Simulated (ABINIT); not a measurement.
Two runs on SiO2 (R32).

```xyz
9
Lattice="3.9756 2.2953 2.6165 -3.9756 2.2953 2.6165 0.0000 -4.5906 2.6165" Properties=species:S:1:pos:R:3 pbc="T T T"
Si    1.7148    0.0000    3.9248
Si   -0.8574    1.4851    3.9248
Si   -0.8574   -1.4851    3.9248
O    -1.5148    0.0000    3.9248
O     0.7574   -1.3118    3.9248
O     0.7574    1.3118    3.9248
O    -1.3259   -2.2940    2.6165
O     2.6496   -0.0013    2.6165
O    -1.3237    2.2953    2.6165
```

The cell and positions are those that the Materials Project relaxed with its own functionals (PBE, PBE+U or r2SCAN), kept fixed.

The first (ABINIT, G0W0 on LDA, norm-conserving files, 2×2×2 mesh, 329 bands, screening to 130.6 eV, Godby-Needs plasmon pole) moved the gap on the mesh from 5.60 eV to 8.68 eV.

Question: What gap does the second give (ABINIT, G0W0 on LDA, norm-conserving files, 2×2×2 mesh, 329 bands, screening to 130.6 eV, contour deformation)?

8.69 eV, that is +0.01 eV from the first. These two treatments agree here; that need not hold for other pole counts or grids.

The 2×2×2 mesh is coarse for this cell, which bears on the long-range parts of exchange and screening.

Measured cost of this study's runs, whether or not they are used above (ABINIT, LDA, SiO2, 9 atoms, cutoff 36 Ha), all on 4 MPI ranks of Arm Neoverse V1, shared host:

| run | k-mesh | bands | screening cutoff | frequencies | wall time |
| --- | --- | --- | --- | --- | --- |
| SCF | 4×4×4 | – | – | – | 75 s |
| states at fixed density | 2×2×2 | 361 | – | – | 4.2 min |
| screening | 2×2×2 | 329 | 4.8 Ha | plasmon pole | 2.2 min |
| G0W0 self-energy | 2×2×2 | 329 | 4.8 Ha | plasmon pole | 8.1 min |
| screening | 2×2×2 | 329 | 4.8 Ha | – | 2.9 min |
| G0W0 self-energy | 2×2×2 | 329 | 4.8 Ha | contour deformation | 4.9 min |

Each time is that of one step. Some steps read the files of earlier runs, which need not all be listed here.

[Paths, hosts, dates, memory and timing lines, banners, echoed tables and standing remarks are left out of the program output.]

[Logs are printed without paths, hosts, clocks, repeated set-up lines and the standing remarks that a program may print on its own settings, such as how far it seeks lower states.]

[Runs of the session that timed out or met a known fault of the program may be left out.]

[Hosts, paths, dates, database ids (printed as entryN), source tags and the programs' standing remarks are cut or masked in the printed files.]

[G0W0 gaps are taken among the corrected bands and points alone; a level outside them can change the order at an edge.]

[Where the unnamed code stands beside ABINIT at settings called matched, ABINIT's density can come from a denser mesh and the files from another edition; pairs whose starting gaps differed by over 0.03 eV were left out, so agreement reads better than it is.]
